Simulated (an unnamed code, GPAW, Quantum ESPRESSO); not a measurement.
# Bands by layer and vacuum level of bilayer MgCl2, part 6 of 7

How far below the vacuum do the levels of bilayer MgCl2 lie, and where along the normal do they sit?

unnamed code, Quantum ESPRESSO 7.5 and GPAW 26.7.0; DFT, PBEsol, plane-wave PAW, default files, scalar-relativistic (the session's first sound run).

So far, gap on the k-mesh (eV): 5.04 in steps 3, 4 and 5.

## (9) GPAW, plane waves

This step: DFT, PBEsol, PAW datasets of GPAW, plane waves, scalar-relativistic (GPAW 26.7.0).

GPAW, with its own PAW datasets and plane waves, is a further check on the main run's cell.

Contents of run.py:

```python
import json
import numpy as np
from ase import Atoms
from ase.parallel import paropen
from gpaw import GPAW, PW, FermiDirac, Mixer, MixerDif, setup_paths

setup_paths.insert(0, '.')
atoms = Atoms(['Cl', 'Mg', 'Cl', 'Cl', 'Mg', 'Cl'],
              cell=[[3.933483, 0.0, 0.0], [0.0, 3.933483, 0.0], [0.0, 0.0, 23.326278]],
              scaled_positions=[[0.0, 0.5, 0.660348], [0.5, 0.5, 0.604545], [0.5, 0.0, 0.549298], [-0.0, 0.5, 0.450702], [0.5, 0.5, 0.395455], [0.5, 0.0, 0.339652]],
              pbc=(True, True, True))
params = dict(mode=PW(420),
              xc='PBEsol',
              kpts={'size': (8, 8, 1), 'gamma': True},
              occupations=FermiDirac(0.02),
              nbands=-10,
              maxiter=200,
              txt='gs.txt',
              mixer=Mixer(0.05, 8, 80))
atoms.calc = calc = GPAW(**params)
atoms.get_potential_energy()
ef = calc.get_fermi_level()
nk, ns = len(calc.get_ibz_k_points()), calc.get_number_of_spins()
out = dict(free=atoms.get_potential_energy(force_consistent=True), ef=ef, nel=calc.get_number_of_electrons(), cell=atoms.cell[:], frac=atoms.get_scaled_positions(wrap=False),
           eig=[[calc.get_eigenvalues(k, s) for k in range(nk)] for s in range(ns)], forces=atoms.get_forces(apply_constraint=False))
out['v'] = calc.get_electrostatic_potential().mean(axis=(0, 1))
out['site_potential'] = calc.get_atomic_electrostatic_potentials()
dos = calc.dos(shift_fermi_level=False)
e = ef + np.arange(-30, 12, 0.05)
out['e'], out['dos'] = e - ef, dos.raw_dos(e, width=0.12)
kpts = [[0.5, 0.5, 0.0], [0.475, 0.475, 0.0], [0.45, 0.45, 0.0], [0.425, 0.425, 0.0], ..., [0.5, 0.464286, 0.0]]  # list cut here
bands = calc.fixed_density(kpts=kpts, symmetry='off', txt='bands.txt', convergence={'bands': -2})
out['band_e'] = [[bands.get_eigenvalues(k, s) for k in range(len(kpts))] for s in range(ns)]
bands.write('bands.gpw', mode='all')
with paropen('out.json', 'w') as f:
    json.dump(out, f, default=lambda a: a.tolist())
```

Started as:

```sh
$ gpaw-setup -f PBEsol Cl > setup.log
$ gpaw-setup -f PBEsol Mg > setup.log
$ OMP_NUM_THREADS=1 mpirun -n 4 gpaw python run.py > run.log
```

The program printed:

```text
__  _  _
 | _ |_)|_||  |
 |__||  | ||/\| - 26.7.0

units:  Angstrom and eV
cores:  4
OpenMP: True

Versions:

Paths:

Git-hashes:

OMP_NUM_THREADS: 1

Environment variables:
  GPAW_CPUPY:          False
  GPAW_DEBUG:          False
  GPAW_MPI_BACKEND:    cgpaw
  GPAW_MPI_OPTIONS:    None
  GPAW_NO_C_EXTENSION: False
  GPAW_NO_GPU_MPI:     False
  GPAW_TRACE:          False
  GPAW_USE_GPUS:       False

Input parameters:
  mode=PW(ecut=420.0),
  kpts=MonkhorstPack(size=(8, 8, 1), gamma=True),
  maxiter=200,
  mixer=Pulay(name='pulay', nmaxold=8, beta=0.05, weight=80, sigma=0.015, g_ss=None),
  nbands=-10,
  occupations=Occupations(name='fermi-dirac', width=0.02, fixmagmom=False),
  xc=XC(name='PBEsol')

Diagonalizing LCAO Hamiltonian
Converting LCAO to pw mode
   .---------.
  /|         |
 * |         |
 | |         |
 | |         |
 | |         |
 | |         |
 | |         |
 | |         |
 | |         |
 | |         |
 |Cl         |
 | |   Mg    |
 | |         |
 | |         |
 | |  Cl     |
 | |         |
 |Cl         |
 | |         |
 | |   Mg    |
 | |         |
 | |  Cl     |
 | |         |
 | |         |
 | |         |
 | |         |
 | |         |
 | |         |
 | |         |
 | .---------.
 |/         /
 *---------*

Atoms  # Å, Bohr magnetons
|   | symbol |        x |        y |         z |    initial magnetic moments |
|---|--------|----------|----------|-----------|-----------------------------|
| 0 |     Cl | 0.000000 | 1.966741 | 15.403461 | ( 0.0000,  0.0000,  0.0000) |
| 1 |     Mg | 1.966741 | 1.966741 | 14.101785 | ( 0.0000,  0.0000,  0.0000) |
| 2 |     Cl | 1.966741 | 0.000000 | 12.813078 | ( 0.0000,  0.0000,  0.0000) |
| 3 |     Cl | 0.000000 | 1.966741 | 10.513200 | ( 0.0000,  0.0000,  0.0000) |
| 4 |     Mg | 1.966741 | 1.966741 |  9.224493 | ( 0.0000,  0.0000,  0.0000) |
| 5 |     Cl | 1.966741 | 0.000000 |  7.922817 | ( 0.0000,  0.0000,  0.0000) |

Unit cell  # Å
| periodic |        x |        y |         z |   lengths |    angles |
|----------|----------|----------|-----------|-----------|-----------|
|      yes | 3.933483 | 0.000000 |  0.000000 |  3.933483 | 90.000000 |
|      yes | 0.000000 | 3.933483 |  0.000000 |  3.933483 | 90.000000 |
|      yes | 0.000000 | 0.000000 | 23.326278 | 23.326278 | 90.000000 |

Number of symmetries: 8
Symmetry operations  # r_c * U_cc + t_c -> r_c
|   | kind |            matrix            |
|---|------|------------------------------|
| 0 |  E   |  1, 0, 0,  0, 1, 0,  0, 0, 1 |
| 1 |  σ   |  1, 0, 0,  0,-1, 0,  0, 0, 1 |
| 2 |  C2  |  0, 1, 0,  1, 0, 0,  0, 0,-1 |
| 3 |  S4  |  0, 1, 0, -1, 0, 0,  0, 0,-1 |
| 4 |  S4  |  0,-1, 0,  1, 0, 0,  0, 0,-1 |
| 5 |  C2  |  0,-1, 0, -1, 0, 0,  0, 0,-1 |
| 6 |  σ   | -1, 0, 0,  0, 1, 0,  0, 0, 1 |
| 7 |  C2  | -1, 0, 0,  0,-1, 0,  0, 0, 1 |

BZ-sampling:
  Number of BZ points: 64
  Number of IBZ points: 15

  Monkhorst-Pack size: [8, 8, 1]
  Monkhorst-Pack shift: [0.0625, 0.0625, 0.0]

K-points  # in reciprocal-cell coordinates
|     |                                coordinates |     weight |
|-----|--------------------------------------------|------------|
|   0 | (  0.00000000,   0.00000000,   0.00000000) | 0.01562500 |
|   1 | (  0.12500000,   0.00000000,   0.00000000) | 0.06250000 |
|   2 | (  0.12500000,   0.12500000,   0.00000000) | 0.06250000 |
|   3 | (  0.25000000,   0.00000000,   0.00000000) | 0.06250000 |
|   4 | (  0.25000000,   0.12500000,   0.00000000) | 0.12500000 |
|   5 | (  0.25000000,   0.25000000,   0.00000000) | 0.06250000 |
|   6 | (  0.37500000,   0.00000000,   0.00000000) | 0.06250000 |
|   7 | (  0.37500000,   0.12500000,   0.00000000) | 0.12500000 |
|   8 | (  0.37500000,   0.25000000,   0.00000000) | 0.12500000 |
|   9 | (  0.37500000,   0.37500000,   0.00000000) | 0.06250000 |
| ... |                                            |            |
|  14 | (  0.50000000,   0.50000000,   0.00000000) | 0.01562500 |

Plane wave coefficients: 7093
Cutoff: 420.0 eV

Spin-components: 1 (collinear spins)
Bands:           34
Projectors:      30
Spin-degeneracy: 2
Datatype:        complex128

  Storage: CPU
  Wave functions: 57_878_880 bytes (14_469_720 per core)
  Projectors: 42_558_000 bytes (10_639_500 per core)

Parallelization:
  kpt:    4
  domain: 1
  band:   1

Density:
  Valence electrons: 48.0
  Components: 1
  Grid points: [ 20  20 112]
  Charge: 0.0  # |e|

Potential:
  Grid points: [ 20  20 112]

species:
  Cl:
    name:    Chlorine
    Z:       17.0
    valence: 7
    core:    10
    charge:  0.0  # [|e|]
    compensation charges:
      type: gauss
      rc: 0.25  # [Å]
      lmax: 2
    cutoffs:
      filter: 1.40  # [Å]
      core: 1.49  # [Å]
    projectors
    | kind |    occ | energy [eV] | rcut [Å] |
    |------|--------|-------------|----------|
    |   3s |  2.000 |     -20.615 |    0.794 |
    |   3p |  5.000 |      -8.561 |    0.794 |
    |    s |        |       6.597 |    0.794 |
    |    p |        |      18.651 |    0.794 |
    |    d |        |       0.000 |    0.794 |

    Using partial waves for Cl as LCAO basis

  Mg:
    name:    Magnesium
    Z:       12.0
    valence: 10
    core:    2
    charge:  0.0  # [|e|]
    compensation charges:
      type: gauss
      rc: 0.33  # [Å]
      lmax: 2
    cutoffs:
      filter: 1.86  # [Å]
      core: 0.54  # [Å]
    projectors
    | kind |    occ | energy [eV] | rcut [Å] |
    |------|--------|-------------|----------|
    |   2s |  2.000 |     -79.588 |    1.090 |
    |   3s |  2.000 |      -4.679 |    1.090 |
    |   2p |  6.000 |     -46.550 |    1.085 |
    |   3p |  0.000 |      -1.306 |    1.085 |
    |    d |        |       0.000 |    1.037 |

    Using partial waves for Mg as LCAO basis

Reference energy: -61019.787420  # eV

eigensolver:
  PPCG
  Converge bands: occupied
  niter=2

density mixing:
  Pulay-Mixer
  Linear mixing parameters: 0.05
  Old densities: 8
  Fourier metric: weight=80, sigma=0.015

occupation numbers:
  Fermi-Dirac:
    width: 0.0200  # eV

poisson solver:
  ecut: 3360.0  # eV

xc functional:
  name: PBEsol with 2 nearest neighbor stencil

convergence criteria:
- Maximum [total energy] change in last 3 cyles: 0.0005 eV / valence electron
- Maximum integral of absolute [dens]ity change: 0.0001 electrons / valence electron
- Maximum integral of absolute [eigenst]ate change: 4e-08 eV^2 / valence electron
maximum number of iterations: 200

SCF iterations
|iter     |      energy | eigst |  dens |
|---------|-------------|-------|-------|
|iter:   1|  -22.433497 | -0.21 |       |
|iter:   2|  -22.326916 | -1.40 | -1.21 |
|iter:   3|  -21.790169 | -1.31 | -1.25 |
|iter:   4|  -21.782497 | -1.93 | -1.57 |
|iter:   5|  -21.804256c| -2.31 | -1.66 |
|iter:   6|  -21.800502c| -2.84 | -2.28 |
|iter:   7|  -21.797291c| -3.32 | -2.41 |
|iter:   8|  -21.797235c| -4.05 | -2.99 |
|iter:   9|  -21.797242c| -4.35 | -2.95 |
|iter:  10|  -21.797227c| -5.09 | -3.21 |
|iter:  11|  -21.797180c| -4.84 | -3.23 |
|iter:  12|  -21.797151c| -5.40 | -3.38 |
|iter:  13|  -21.797150c| -5.98 | -3.96 |
|iter:  14|  -21.797151c| -6.45 | -4.09c|
|iter:  15|  -21.797151c| -6.61 | -4.39c|
|iter:  16|  -21.797151c| -7.10 | -4.63c|
|iter:  17|  -21.797151c| -7.40 | -4.96c|
|iter:  18|  -21.797151c| -7.59c| -5.14c|

Converged in 18 steps
Energy contributions relative to reference atoms: (reference = -61019.787420)

Energy contributions:
  Kinetic:          20.050596
  Coulomb:         -19.307932
  Zero:             -0.098451
  External:          0.000000
  Xc:              -22.441363
  Entropy:          -0.000000
  Spinorbit:         0.000000
  ----------------------------
  Free energy:     -21.797151
  Extrapolated:    -21.797151

dipole moment: (-29.463218, -29.463218, 0.000055)  # |e|*Ang

Fermi level: -2.556
Eigenvalues  # (at kpt = [0.000, 0.000, 0.000])
| band index |      eig [eV] | occ [0-2] |
|------------|---------------|-----------|
|          0 |       -77.900 |     2.000 |
|        ... |               |           |
|         16 |        -6.053 |     2.000 |
|         17 |        -6.053 |     2.000 |
|         18 |        -5.686 |     2.000 |
|         19 |        -5.125 |     2.000 |
|         20 |        -4.911 |     2.000 |
|         21 |        -4.911 |     2.000 |
|         22 |        -4.787 |     2.000 |
|         23 |        -4.787 |     2.000 |
|         24 |         0.283 |     0.000 |
|         25 |         1.039 |     0.000 |
|         26 |         1.672 |     0.000 |
|         27 |         1.860 |     0.000 |
|         28 |         2.976 |     0.000 |
|         29 |         3.218 |     0.000 |
|         30 |         3.614 |     0.000 |
|         31 |         3.972 |     0.000 |
|        ... |               |           |
|         33 |         5.542 |     0.000 |

Gap: 5.046 eV
Transition (v -> c):
  (s=0, k=10, n=23, [0.50, 0.00, 0.00]) -> (s=0, k=0, n=24, [0.00, 0.00, 0.00])
Direct/indirect transitions are different
Direct gap: 5.069 eV
Transition at: (s=0, k=0, n=23, [0.00, 0.00, 0.00])

Forces  # eV/Ang
|       x |       y |        z |
|---------|---------|----------|
| 0.00000 | 0.00000 |  0.04963 |  # Cl   0
| 0.00000 | 0.00000 |  0.04734 |  # Mg   1
| 0.00000 | 0.00000 | -0.00561 |  # Cl   2
| 0.00000 | 0.00000 |  0.00561 |  # Cl   3
| 0.00000 | 0.00000 | -0.04734 |  # Mg   4
| 0.00000 | 0.00000 | -0.04963 |  # Cl   5

```

Numbers from this step:

```
free energy                                                         : -21.80 eV
Fermi energy                                                        : -2.556 eV
gap on the k-mesh                                                   : 5.046 eV
ionisation potential, upper face                                    : 8.048 eV
upper vacuum level less the lowest empty level (Kohn–Sham affinity) : 3.003 eV
ionisation potential, lower face                                    : 8.048 eV
```

A(k,E), total over k along the path and E. Zero: valence-band maximum.

Values in eV⁻¹, 12 rows by 16 columns, each cell a mean:
```
1.77 1.54 0.86 1.17 1.84 1.94 1.72 1.79 1.80 1.61 1.52 1.31 0.76 0.49 1.52 1.77
0.15 0.10 0.07 0.10 0.61 1.37 1.35 1.45 1.12 0.35 0.13 0.10 0.06 0.07 0.10 0.15
0.05 0.04 0.04 0.04 0.07 0.20 0.55 0.35 0.11 0.06 0.04 0.04 0.04 0.04 0.04 0.05
0.04 0.04 0.04 0.04 0.05 0.07 0.08 0.07 0.06 0.05 0.04 0.04 0.04 0.04 0.04 0.04
0.05 0.05 0.06 0.06 0.07 0.08 0.08 0.08 0.07 0.07 0.06 0.06 0.06 0.06 0.05 0.05
0.11 0.11 0.12 0.13 0.15 0.17 0.18 0.17 0.16 0.15 0.15 0.15 0.14 0.12 0.11 0.11
0.83 0.94 1.26 1.75 2.21 2.65 2.85 2.78 2.51 2.32 2.23 2.17 1.78 1.25 0.95 0.83
4.85 4.63 4.40 4.18 3.91 3.64 3.64 3.61 3.76 4.04 4.24 4.28 4.19 4.36 4.59 4.85
3.16 3.29 3.29 3.56 4.08 4.07 3.90 4.00 3.83 2.97 2.45 2.41 2.92 3.28 3.32 3.17
1.75 1.77 1.71 1.19 0.48 0.32 0.28 0.30 0.57 1.32 1.68 1.72 1.72 1.74 1.76 1.75
0.22 0.18 0.14 0.11 0.09 0.08 0.08 0.08 0.09 0.11 0.15 0.17 0.16 0.16 0.18 0.22
0.06 0.06 0.05 0.05 0.04 0.04 0.04 0.04 0.04 0.05 0.05 0.05 0.05 0.05 0.06 0.06
```
Columns: k along the path (Å⁻¹) from 0 to 2.73; rows upwards: E (eV) from -5.49 to 7.17.

Peaks of A(k,E) at the labelled points: for each region the eleven nearest the zero at most, each over 6 % of that point's highest, and the highest may be left out; weight and spread sum the levels within three half widths or 0.3 eV, so near peaks share levels. Peaks of the spectral function, the first 40 of 68 rows:

```csv
point,weight on,E (eV),A (1/eV),weight near the peak,rms spread of levels (eV)
M,total,-3.13,2.568,2,0.185
M,total,-2.77,2.665,2,0.185
M,total,-1.97,3.065,3,0.192
M,total,-1.57,5.455,4,0.283
M,total,-1.09,7.821,5,0.129
M,total,-0.91,6.947,6,0.192
M,total,-0.19,2.764,2,0.222
M,total,6.71,4.412,2,0
M,top,-3.11,0.573,0.549,0.178
M,top,-2.77,0.873,0.549,0.178
M,top,-1.97,0.992,0.755,0.204
M,top,-1.57,1.228,1.123,0.322
M,top,-1.09,2.189,1.656,0.137
M,top,-0.87,2.578,2.029,0.191
M,top,-0.19,0.639,0.566,0.21
M,top,6.71,1.408,0.638,0
M,middle,-3.13,1.426,0.902,0.175
M,middle,-2.77,0.92,0.902,0.175
M,middle,-1.57,2.998,1.753,0.223
M,middle,-1.11,3.45,1.688,0.087
M,middle,-0.17,1.497,0.868,0.202
M,middle,6.71,1.596,0.725,0
Γ,total,-1.99,3.153,2,0.149
Γ,total,-1.39,7.411,5,0.158
Γ,total,-0.95,3.6,3,0.173
Γ,total,-0.09,7.967,5,0.124
Γ,total,5.05,2.275,1,0
Γ,total,5.81,2.419,1,0
Γ,total,6.49,3.241,2,0.094
Γ,total,6.57,3.226,2,0.094
Γ,top,-1.99,0.86,0.619,0.147
Γ,top,-1.71,1.254,1.73,0.271
Γ,top,-1.29,2.378,1.858,0.258
Γ,top,-0.93,1.283,1.269,0.169
Γ,top,-0.09,2.204,1.387,0.125
Γ,top,5.05,0.688,0.299,0
Γ,top,5.81,1.006,0.439,0
Γ,top,6.61,0.851,0.481,0.091
Γ,middle,-1.99,1.432,0.762,0.143
Γ,middle,-1.45,3.809,2.053,0.112
```

The planar mean, electrostatic potential oscillates, so the rows of the table below give means over windows of 1 Å about each position, cut where the curve ends. Its maxima inside the range that stand out by 2 % of the span (Å: eV): 8.6: 0.917, 9.8: 0.815, 11.7: 6.89, 13.5: 0.815, 14.7: 0.917. Its minima: 7.9: -6.49, 9.3: -1.25, 10.5: -6.53, 12.8: -6.53, 14.1: -1.25, 15.4: -6.49.

From the valence-band maximum. Table of planar mean, electrostatic potential by z; means over each step:

```csv
z (Å),"planar mean, electrostatic potential (eV)"
0,8.05
1,8.05
2,8.05
3,8.05
4,8.05
5,8.05
6,7.98
7,5.99
8,-3.19
9,-0.239
10,-1.59
11,1.24
12,4.89
13,-3.17
14,-0.330
15,-2.20
16,2.74
17,7.83
18,8.04
19,8.05
20,8.05
21,8.05
22,8.05
23,8.05
```

The DOS has structure finer than the step of the table below, so its rows give means over 0.5 eV, whole bins alone (the curve runs from -14.4 to 7.91 eV). Peaks (eV: height): -12.59: 21.0, -2.69: 5.15, -1.39: 15.5, -0.79: 12.3, -0.09: 18.3, 6.91: 5.36, 7.71: 5.79.

DOS against E, zero at the valence-band maximum; means over each step:

```csv
E (eV),DOS (states/eV/cell)
-14.0,0
-13.5,0.0469
-13.0,5.62
-12.5,10.3
-12.0,0.00382
-11.5,0
-11.0,0
-10.5,0
-10.0,0
-9.5,0
-9.0,0
-8.5,0
-8.0,0
-7.5,0
-7.0,0
-6.5,0
-6.0,0
-5.5,0
-5.0,0
-4.5,0
-4.0,0
-3.5,0.0173
-3.0,2.44
-2.5,3.86
-2.0,5.13
-1.5,10.8
-1.0,8.92
-0.5,7.94
0.0,8.91
0.5,0.00852
1.0,0
1.5,0
2.0,0
2.5,0
3.0,0
3.5,0
4.0,0
4.5,1.2e-4
5.0,0.0912
5.5,0.417
6.0,0.783
6.5,2.10
7.0,4.18
7.5,3.94
```

Levels are drawn here with a half width of 0.15 eV, so heights of A(k,E) don't compare between steps with other widths.

(Continued in part 7 of 7.)

[Logs are printed without paths, hosts, clocks, repeated set-up lines and the standing remarks that a program may print on its own settings, such as how far it seeks lower states.]

[Hosts, paths, dates, database ids (printed as entryN), source tags and the programs' standing remarks are cut or masked in the printed files.]

[Maps of the electrostatic potential energy from the unnamed code leave out the sawtooth potential of an applied field or a dipole correction, so their vacuum need not be flat; work functions include it.]
